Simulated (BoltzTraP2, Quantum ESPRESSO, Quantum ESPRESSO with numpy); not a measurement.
# Band extrema and thermoelectric coefficients of GaAs, part 5 of 6

How do electrons and holes move in GaAs? Find the band edges, their curvature and the transport coefficients against doping.

Quantum ESPRESSO 7.5; DFT PBEsol, scalar-relativistic, plane waves, PseudoDojo norm-conserving pseudopotentials.

So far. Step 3 (Ground state): At this level the gap is 0.44 eV on the k-mesh of the self-consistent run, which can miss the band edges. Step 7 (Curvature at the band edges): The refined gap is 0.442 eV, within a few meV of the value on the ground-state mesh. The valence top is threefold here, which spin–orbit coupling would split.

### 8. Boltzmann transport at constant relaxation time

The bands are interpolated by star functions and summed on a fine mesh. With rigid bands and one relaxation time τ, the Seebeck coefficient is free of τ and the conductivities scale with it.

This step: DFT PBEsol, scalar-relativistic, plane waves, PseudoDojo norm-conserving pseudopotentials (Quantum ESPRESSO with numpy post-processing).

This step gave:

```yaml
hole_density_of_states_mass_at_300_k: 1.13 m_e, all valleys
electron_density_of_states_mass_at_300_k: 0.0415 m_e, all valleys; rough where light
gap_used: 0.4423 eV
```

Rigid bands, constant relaxation time; rows that the mesh does not resolve are left out; x, y and z agree. Transport, by row:

```
T (K)  doping (cm^-3, + holes)  mu - E_VBM (eV)  S x (uV/K)  sigma/tau x (1/(Ω m s))  kappa_e/tau x (W/(m K s))  S² sigma/tau x (W/(m K² s))  R_H, B along z (cm³/C)  Lorenz number (1e-8 V²/K²)  conductivity mass (m_e)  minority/majority carriers  mean S with tau ~ 1/DOS (uV/K)
  300                 -1.00e21            1.353       -29.5                  1.34e20                    1.00e15                      1.17e11                 -0.0051                        2.49                     0.21                    5.50e-25                              18
  300                 -3.00e20            1.134       -42.9                  5.13e19                    3.65e14                      9.43e10                 -0.0178                        2.37                    0.165                    8.90e-21                           -17.1
  300                 -1.00e20            1.014       -68.9                  2.07e19                    1.54e14                      9.82e10                 -0.0581                        2.48                    0.136                    2.80e-18                            28.2
  300                 -3.00e19           0.9203       -60.2                  8.39e18                    8.10e13                      3.04e10                  -0.211                        3.22                    0.101                    3.50e-16                            62.1
  300                  1.00e17           0.1476       735.9                  7.60e15                    4.43e10                       4.11e9                      78                        1.94                    0.371                     2.40e-5                           642.6
  300                  1.00e18           0.0878       538.1                  7.60e16                    4.26e11                      2.20e10                     7.8                        1.87                    0.371                     2.40e-7                           474.6
  300                  3.00e18           0.0589       443.8                  2.29e17                    1.28e12                      4.51e10                    2.59                        1.86                     0.37                     2.60e-8                           381.6
  300                  1.00e19           0.0259       341.4                  7.70e17                    4.27e12                      8.97e10                   0.764                        1.85                    0.366                     2.10e-9                           282.4
  300                  3.00e19          -0.0074       249.9                  2.36e18                    1.29e13                      1.47e11                   0.244                        1.82                    0.359                    2.00e-10                           199.9
  300                  1.00e20          -0.0543       152.9                  8.15e18                    4.49e13                      1.91e11                  0.0672                        1.83                    0.346                    9.60e-12                           123.6
  300                  3.00e20          -0.1257        76.4                  2.42e19                    1.55e14                      1.41e11                  0.0203                        2.13                     0.35                    2.00e-13                            53.5
  300                  1.00e21          -0.2804        36.7                  7.12e19                    5.09e14                      9.59e10                 0.00568                        2.38                    0.396                    1.50e-16                            19.5
  600                 -1.00e21            1.336       -57.3                  1.31e20                    1.97e15                      4.31e11                -0.00516                         2.5                    0.215                    5.70e-13                            12.3
  600                 -3.00e20            1.121       -83.1                  5.00e19                    7.05e14                      3.45e11                  -0.018                        2.35                    0.169                    1.20e-10                            -4.3
  600                 -1.00e20           0.9891      -117.9                  2.00e19                    3.19e14                      2.79e11                 -0.0596                        2.65                    0.141                     4.70e-9                            72.5
  600                 -3.00e19           0.8707      -111.4                  8.10e18                    1.76e14                      1.00e11                  -0.219                        3.61                    0.104                     1.50e-7                              41
  600                 -1.00e19            0.734       -84.8                  3.85e18                    7.06e13                      2.77e10                  -0.651                        3.06                   0.0732                     6.50e-6                           -21.7
  600                 -1.00e18           0.4874      -190.5                  5.45e17                    7.19e12                      1.98e10                    -6.3                         2.2                   0.0521                      0.0076                          -156.3
  600                  1.00e17           0.3273      -111.8                  5.28e16                    8.87e12                       6.61e8                   -48.6                          28                        -                        0.41                          -366.2
  600                  1.00e18           0.2348       521.9                  8.64e16                    6.07e12                      2.35e10                    2.26                        11.7                     0.33                       0.012                          -396.6
  600                  3.00e18           0.1782       509.4                  2.39e17                    4.31e12                      6.19e10                    2.02                        3.01                    0.355                      0.0013                           -35.2
  600                  1.00e19           0.1148       416.2                  7.88e17                    8.63e12                      1.37e11                   0.654                        1.83                    0.358                     1.20e-4                           293.7
  600                  3.00e19           0.0546       323.2                  2.37e18                    2.46e13                      2.47e11                   0.217                        1.74                    0.357                     1.20e-5                           271.9
  600                  1.00e20          -0.0194       222.3                  7.89e18                    8.45e13                      3.90e11                  0.0635                        1.79                    0.357                     8.80e-7                           183.2
  600                  3.00e20          -0.1089       137.5                  2.32e19                    2.73e14                      4.38e11                  0.0202                        1.97                    0.365                     5.20e-8                           101.9
  600                  1.00e21          -0.2722        72.2                  7.04e19                    9.50e14                      3.67e11                 0.00552                        2.25                      0.4                    6.60e-10                            41.9
  900                 -3.00e20            1.096      -121.8                  4.78e19                    1.05e15                      7.10e11                 -0.0185                        2.44                    0.177                     4.50e-7                            26.2
  900                 -1.00e20           0.9487      -159.4                  1.91e19                    4.94e14                      4.84e11                 -0.0619                        2.88                    0.148                     8.90e-6                            56.9
  900                 -3.00e19           0.8084      -165.9                  7.50e18                    2.60e14                      2.06e11                  -0.232                        3.85                    0.113                     1.80e-4                             5.9
  900                 -1.00e19           0.6747      -160.9                  3.36e18                    1.18e14                      8.70e10                  -0.704                         3.9                   0.0841                       0.003                           -56.9
  900                 -1.00e18           0.4617      -194.8                  6.92e17                    4.74e13                      2.62e10                   -4.13                        7.61                        -                        0.32                          -181.8
  900                 -1.00e17           0.4187      -154.7                  4.85e17                    5.73e13                      1.16e10                   -5.44                        13.1                        -                        0.89                          -216.2
  900                  1.00e17           0.4093      -136.8                  4.52e17                    6.04e13                       8.45e9                   -5.64                        14.8                        -                        0.89                          -224.1
  900                  1.00e18           0.3706       -17.2                  3.64e17                    7.25e13                       1.08e8                   -5.46                        22.1                        -                        0.35                          -256.8
  900                  3.00e18           0.3117       250.6                  3.72e17                    7.27e13                      2.34e10                   -1.98                        21.7                        -                        0.08                          -301.2
  900                  1.00e19           0.2232       417.5                  8.11e17                    4.39e13                      1.41e11                   0.354                        6.02                     0.35                      0.0085                          -264.4
  900                  3.00e19           0.1359         366                  2.30e18                    4.72e13                      3.08e11                   0.195                        2.28                    0.367                     9.40e-4                            51.8
  900                  1.00e20            0.033       269.5                  7.59e18                    1.26e14                      5.51e11                  0.0605                        1.85                    0.371                     7.50e-5                           193.6
  900                  3.00e20          -0.0789       182.3                  2.23e19                    3.84e14                      7.41e11                  0.0196                        1.91                    0.379                     5.90e-6                           136.5
  900                  1.00e21          -0.2577         104                  6.92e19                    1.33e15                      7.49e11                 0.00538                        2.13                    0.407                     1.80e-7                            64.9
```

Mean of the diagonal. Seebeck coefficient against p-type doping:

```
p-type doping (cm^-3)  300 K (μV/K)  600 K (μV/K)  900 K (μV/K)
               1.0e17           736          -112          -137
               1.0e18           538           522         -17.2
               3.0e18           444           509           251
               1.0e19           341           416           418
               3.0e19           250           323           366
               1.0e20           153           222           270
               3.0e20          76.4           138           182
               1.0e21          36.7          72.2           104
```

The density of states by energy, zero at the valence-band maximum; read off at these points:

```
energy (eV)  density of states (states/eV/cell)
      -1.50                                1.31
      -1.42                                1.34
      -1.40                                1.22
      -1.30                                1.29
      -1.20                                1.24
      -1.16                                1.33
      -1.10                               0.963
      -1.00                               0.775
      -0.90                               0.714
      -0.80                                0.61
      -0.70                               0.546
      -0.60                               0.491
      -0.50                               0.364
      -0.40                               0.328
      -0.30                               0.264
      -0.20                               0.213
      -0.10                               0.142
       0.00                               0.012
       0.10                                   0
       0.20                                   0
       0.30                                   0
       0.40                                   0
       0.50                               0.001
       0.60                                   0
       0.70                             0.00100
       0.80                               0.004
       0.90                               0.008
       1.00                               0.059
       1.10                               0.107
       1.20                              0.0940
       1.30                               0.175
       1.40                                0.32
       1.50                               0.449
       1.60                               0.595
       1.70                               0.752
       1.80                                0.85
       1.90                               0.928
```

The hot, lightly doped rows show conduction by both carriers. Its onset is set by the gap, which a semilocal level does not get right.

Settings: bands on 20×20×20 points, 1607 star functions (5 a point), sums on 120×120×120; no shift of the gap.

The thermal density-of-states mass of electrons, 0.042 mₑ, differs from 0.026 mₑ from the curvature and the valley count: the sum on the mesh is rough for so light a band.

Measured cost of this study's runs, whether or not they are used above (Quantum ESPRESSO's pw.x, PBEsol, GaAs, 2 atoms, cutoff 84 Ry), all on 8 MPI ranks of Intel Xeon 6975P-C (Granite Rapids), shared host:

| run | k-mesh | dense mesh | runs | wall time |
| --- | --- | --- | --- | --- |
| SCF | 6×6×6 | – | 1 | 2.9 s |
| SCF | 12×12×12 | – | 1 | 8.8 s |
| states at fixed density | 20×20×20 | 20×20×20 | 1 | 16 s |
| bands at fixed density | – | – | 3 | 2.9 to 19 s each |

Each time is that of one step. Some steps read the files of earlier runs, which need not all be listed here.

(Part 5 of 6 ends here.)

[Launcher and loader lines and one remark on files are left out of these logs.]

[Logs are printed without paths, hosts, clocks, repeated set-up lines and the standing remarks that a program may print on its own settings, such as how far it seeks lower states.]

[Hosts, paths, dates, database ids (printed as entryN), source tags and the programs' standing remarks are cut or masked in the printed files.]
